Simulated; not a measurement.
# Cost against accuracy in the optics of SiS2 (model structure), part 2 of 2

How far do the settings move the optical read-outs of SiS2 (model structure)? The cell was made here by substitution or stacking, whether or not such a phase is known.

DFT, PBE, plane-wave PAW, default files, scalar-relativistic, independent-particle optical response without local fields.

So far. Step 4 (Cutoff, 300 eV): The static polarisability stays at 2.24 Å, the least direct gap goes from 2.22 to 2.23 eV, the onset hardly moves (3.984 to 3.989 eV) and the strongest peak hardly moves (5.405 to 5.408 eV), in 70 % of the base run's time. Step 5 (Scissors of 1.5 eV): The static polarisability goes from 2.24 to 1.82 Å, the least direct gap goes from 2.22 to 3.72 eV, the onset goes from 3.98 to 4.00 eV and the strongest peak goes from 5.40 to 6.91 eV, at about the same cost.

### Step 7. Functional LDA

The cell stays as it is, so only the potential changes with the functional.

This step: DFT, LDA, plane-wave PAW, default files, scalar-relativistic, independent-particle optical response without local fields.

File input.yaml:

```yaml
crystal:
  lattice:
    - [3.3840845497, 0.0, 0.0]
    - [0.0, 3.3840845497, 0.0]
    - [0.0, 0.0, 17.71]
  atoms:
    - { symbol: S, position: [0.0, 0.0, 0.5764100532] }
    - { symbol: S, position: [0.5, 0.5, 0.4235899468] }
    - { symbol: Si, position: [0.0, 0.5, 0.5] }
kpoints:
  mp_grid: { grid: [8, 8, 1] }
scf:
  occupations: { method: fixed }
hamiltonian:
  xc: lda
  pseudopotentials: { kind: paw }
output:
  optics:
    e_range: [0, 12]
    de: 0.05
    sigma: 0.1
    nscf_kmesh: { grid: [14, 14, 1] }
    bands: { spectra_wanted_up_to: 12 }
```

Run with:

```sh
> dft run input.yaml --threads 4 --pin off --max-ram 8192MiB --backend cpu --events-out ev --progress --plain --runs-dir out
```

Numbers of over 12 decimals in the logs are rounded to 6 here.

Output:

```text
[...]
Crystal: 3 atoms, lattice volume = 202.815 Å³
Basis set: ecut = 420 eV, 3963 PW (Γ)
Bands: 12, of which v1, the nominal top of the filled ones, is band 8 counted from 1 (7 counted from 0)
[...]
k-points: 15 of 64
[...]
SCF 1 converged in 9 iterations: F = -2349.345289 eV  dr2 = 6.28e-12
[...]
SCF converged after 9 iterations
Free energy (F): -2349.345289 eV
[...]
Fermi energy:    -2.435495 eV
[...]
(head of the table of spectra)
# eps_inf(xx yy zz) = 2.670312 2.670312 2.435349
# eps_inf_bands = all
# eps_inf_summed_bands(xx yy zz) = 2.661782 2.661782 2.427245
# eps_inf_completed(xx yy zz) = 2.670312 2.670312 2.435349
# k_sum = mesh_cells
# eps2_relative_error = 0.0005
# eps_inf_relative_error = 0.0039
# f_sum_n_eff(xx yy zz) = 12.989806 12.989806 13.069663 of n_electrons = 16.000000
# f_sum_n_eff_momentum_only(xx yy zz) = 17.260230 17.260230 17.431246
# n_bands = 37
# n_bands_set_by = photon_energy
# valid_up_to_ev = 16.571826
# evaluated_top_ev = 34.150000
# all_electron_strengths = true
# band_completion = completed
# lanczos_steps = 9
# wanted_up_to_ev = 12.000000
# change_inside_cells = 0.0006 (estimated)
```

It took 12 s on 4 threads of Intel Xeon Platinum 8259CL at 2.50GHz (Skylake/Cascade Lake), shared host; peak memory 0.8 GiB.

This step gave:

* static polarisability along x: 2.354 Å
* onset (0.5 % absorbance, or the direct gap if higher): 3.857 eV
* strongest absorbance peak: 5.277 eV
* peak absorbance: 30.15 %
* least direct gap on the mesh: 2.081 eV
* bands summed: 37
* spectra valid up to: 16.57 eV
* program's estimate of the k-sum error in Im epsilon: 0.05 %
* electrons in the f-sum: 12.99

The runs together. The absorbance of the free sheet by photon energy; read off at these points:

```tsv
photon energy (eV)	base run (%)	functional LDA (%)
1.750	0	0
2.000	4.7e-5	0.00700
2.250	0.0480	0.178
2.500	0.316	0.237
2.750	0.247	0.238
3.000	0.188	0.157
3.250	0.136	0.132
3.500	0.126	0.144
3.750	0.164	0.242
4.000	0.573	1.85
4.250	1.39	1.19
4.500	1.29	1.62
4.750	4.94	9.19
5.000	9.87	12.3
5.250	19.7	29.8
5.300	24.2	29.9
5.400	29.6	24.2
5.500	25.5	20.0
5.750	19.5	19.3
6.000	14.9	13.8
6.250	13.4	12.3
6.500	10.9	9.74
6.750	9.19	8.14
7.000	8.05	9.75
7.250	9.72	10.4
7.500	11.8	12.7
7.750	14.6	15.6
7.950	13.7	18.2
8.000	15.9	17.7
8.100	19.1	15.5
8.250	16.4	13.8
8.500	14.8	13.0
8.750	12.7	13.6
8.900	14.1	13.6
9.000	13.8	13.3
9.250	12.3	11.3
9.500	12.4	13.7
9.600	14.1	11.8
9.750	12.7	10.1
10.000	8.05	7.04
10.250	6.97	6.86
10.500	7.51	8.00
10.750	9.37	9.51
10.850	9.92	8.91
11.000	8.82	7.54
11.250	6.79	6.22
11.500	6.04	6.01
11.750	6.60	5.94
12.000	7.05	6.46
```

The static polarisability goes from 2.24 to 2.35 Å, the least direct gap goes from 2.22 to 2.08 eV, the onset goes from 3.98 to 3.86 eV and the strongest peak goes from 5.40 to 5.28 eV, at about the same cost.

### Step 8. Functional PBEsol

The geometry of step 3 again, with the functional changed.

This step: DFT, PBEsol, plane-wave PAW, default files, scalar-relativistic, independent-particle optical response without local fields.

input.yaml, as its differences from that of step 7:

```diff
@@ -14,3 +14,3 @@
 hamiltonian:
-  xc: lda
+  xc: pbesol
   pseudopotentials: { kind: paw }
```

Total energies of two functionals don't compare.

Output:

```text
[...]
Crystal: 3 atoms, lattice volume = 202.815 Å³
Basis set: ecut = 420 eV, 3963 PW (Γ)
Bands: 12, of which v1, the nominal top of the filled ones, is band 8 counted from 1 (7 counted from 0)
[...]
k-points: 15 of 64
[...]
SCF 1 converged in 9 iterations: F = -2393.064253 eV  dr2 = 2.03e-13
[...]
SCF converged after 9 iterations
Free energy (F): -2393.064253 eV
[...]
Fermi energy:    -2.288022 eV
[...]
(head of the table of spectra)
# eps_inf(xx yy zz) = 2.636102 2.636102 2.413393
# eps_inf_bands = all
# eps_inf_summed_bands(xx yy zz) = 2.627467 2.627467 2.405189
# eps_inf_completed(xx yy zz) = 2.636102 2.636102 2.413393
# k_sum = mesh_cells
# eps2_relative_error = 0.0005
# eps_inf_relative_error = 0.0039
# f_sum_n_eff(xx yy zz) = 13.021034 13.021034 13.102840 of n_electrons = 16.000000
# f_sum_n_eff_momentum_only(xx yy zz) = 17.183093 17.183093 17.354881
# n_bands = 37
# n_bands_set_by = photon_energy
# valid_up_to_ev = 16.599002
# evaluated_top_ev = 34.100000
# all_electron_strengths = true
# band_completion = completed
# lanczos_steps = 9
# wanted_up_to_ev = 12.000000
# change_inside_cells = 0.0006 (estimated)
```

It took 12 s on 4 threads; peak memory 0.79 GiB.

Numbers from this step:

| Quantity | Value |
| --- | --- |
| static polarisability along x | 2.306 Å |
| onset (0.5 % absorbance, or the direct gap if higher) | 3.926 eV |
| strongest absorbance peak | 5.344 eV |
| peak absorbance | 30.14 % |
| least direct gap on the mesh | 2.118 eV |
| spectra valid up to | 16.60 eV |
| electrons in the f-sum | 13.02 |

The runs together. Absorbance of the free sheet against photon energy; read off at these points:

```tsv
photon energy (eV)	base run (%)	functional PBEsol (%)
2.000	4.7e-5	0.00249
2.250	0.0480	0.102
2.500	0.316	0.257
2.750	0.247	0.243
3.000	0.188	0.166
3.250	0.136	0.130
3.500	0.126	0.132
3.750	0.164	0.190
4.000	0.573	1.15
4.250	1.39	1.27
4.500	1.29	1.39
4.750	4.94	7.49
5.000	9.87	10.8
5.250	19.7	25.3
5.350	28.0	30.1
5.400	29.6	28.4
5.500	25.5	21.8
5.750	19.5	19.7
6.000	14.9	14.5
6.250	13.4	13.1
6.500	10.9	10.6
6.750	9.19	8.86
7.000	8.05	8.61
7.250	9.72	9.46
7.500	11.8	12.8
7.750	14.6	15.3
8.000	15.9	18.9
8.100	19.1	17.0
8.250	16.4	14.4
8.500	14.8	13.5
8.750	12.7	13.3
8.900	14.1	14.4
9.000	13.8	13.6
9.250	12.3	11.7
9.500	12.4	13.6
9.600	14.1	13.3
9.750	12.7	11.0
10.000	8.05	7.56
10.250	6.97	6.93
10.500	7.51	7.84
10.750	9.37	9.65
10.850	9.92	9.33
11.000	8.82	8.03
11.250	6.79	6.44
11.500	6.04	6.15
11.750	6.60	6.13
12.000	7.05	6.70
```

The static polarisability goes from 2.24 to 2.31 Å, the least direct gap goes from 2.22 to 2.12 eV, the onset goes from 3.98 to 3.93 eV and the strongest peak goes from 5.40 to 5.34 eV, at about the same cost.

### Step 9. The ladder

Missteps, static runs and runs along another axis are left out of this table.

Times are for 4 threads of Intel Xeon Platinum 8259CL at 2.50GHz (Skylake/Cascade Lake), shared host. The runs compared:

```tsv
no.	run	least direct gap on the mesh (eV)	static polarisability along x (Å)	strongest absorbance peak (eV)	onset (0.5 % absorbance, or the direct gap if higher) (eV)	time	memory (GiB)
1	spectrum	2.221	2.242	5.405	3.984	12 s	0.79
2	cutoff, 300 eV	2.228	2.240	5.408	3.989	8.4 s	0.68
3	scissors of 1.5 eV	3.721	1.824	6.905	3.998	11 s	0.72
4	functional LDA	2.081	2.354	5.277	3.857	12 s	0.80
5	functional PBEsol	2.118	2.306	5.344	3.926	12 s	0.79
```

### Step 10. Summary of results

| Quantity | Value |
| --- | --- |
| static polarisability along x | 2.24 Å |
| onset (0.5 % absorbance, or the direct gap if higher) | 3.98 eV |
| strongest absorbance peak | 5.40 eV |
| peak absorbance | 29.6 % |

In words: The static polarisability, missteps apart, moves most in “scissors of 1.5 eV” (-19 %), “functional LDA” (+5 %) and “functional PBEsol” (+3 %). It changes by under 1 % in “cutoff, 300 eV”. The absorbance passes 0.5 % only at 3.98 eV, 1.76 eV above the least direct gap: the lowest transitions are weak or forbidden for this polarisation, or few states take part. Across the runs of step 9 the least direct gap on the mesh runs from 2.08 eV (functional LDA) to 3.72 eV (scissors of 1.5 eV). Excitons and phonon-assisted transitions are missing, and so are local fields; PBE gaps are as a rule too small, which pulls the onset down and the polarisability up. In the base run ε includes the program's bounded estimate of what the bands above those summed add. In the base run the cell is 17.7 Å high, and the in-plane polarisability is (ε − 1) times that height over 4π; a run in another cell uses its own height.

[Logs are printed without paths, hosts, clocks, repeated set-up lines and the standing remarks that a program may print on its own settings, such as how far it seeks lower states.]

[Hosts, paths, dates, database ids (printed as entryN), source tags and the programs' standing remarks are cut or masked in the printed files.]
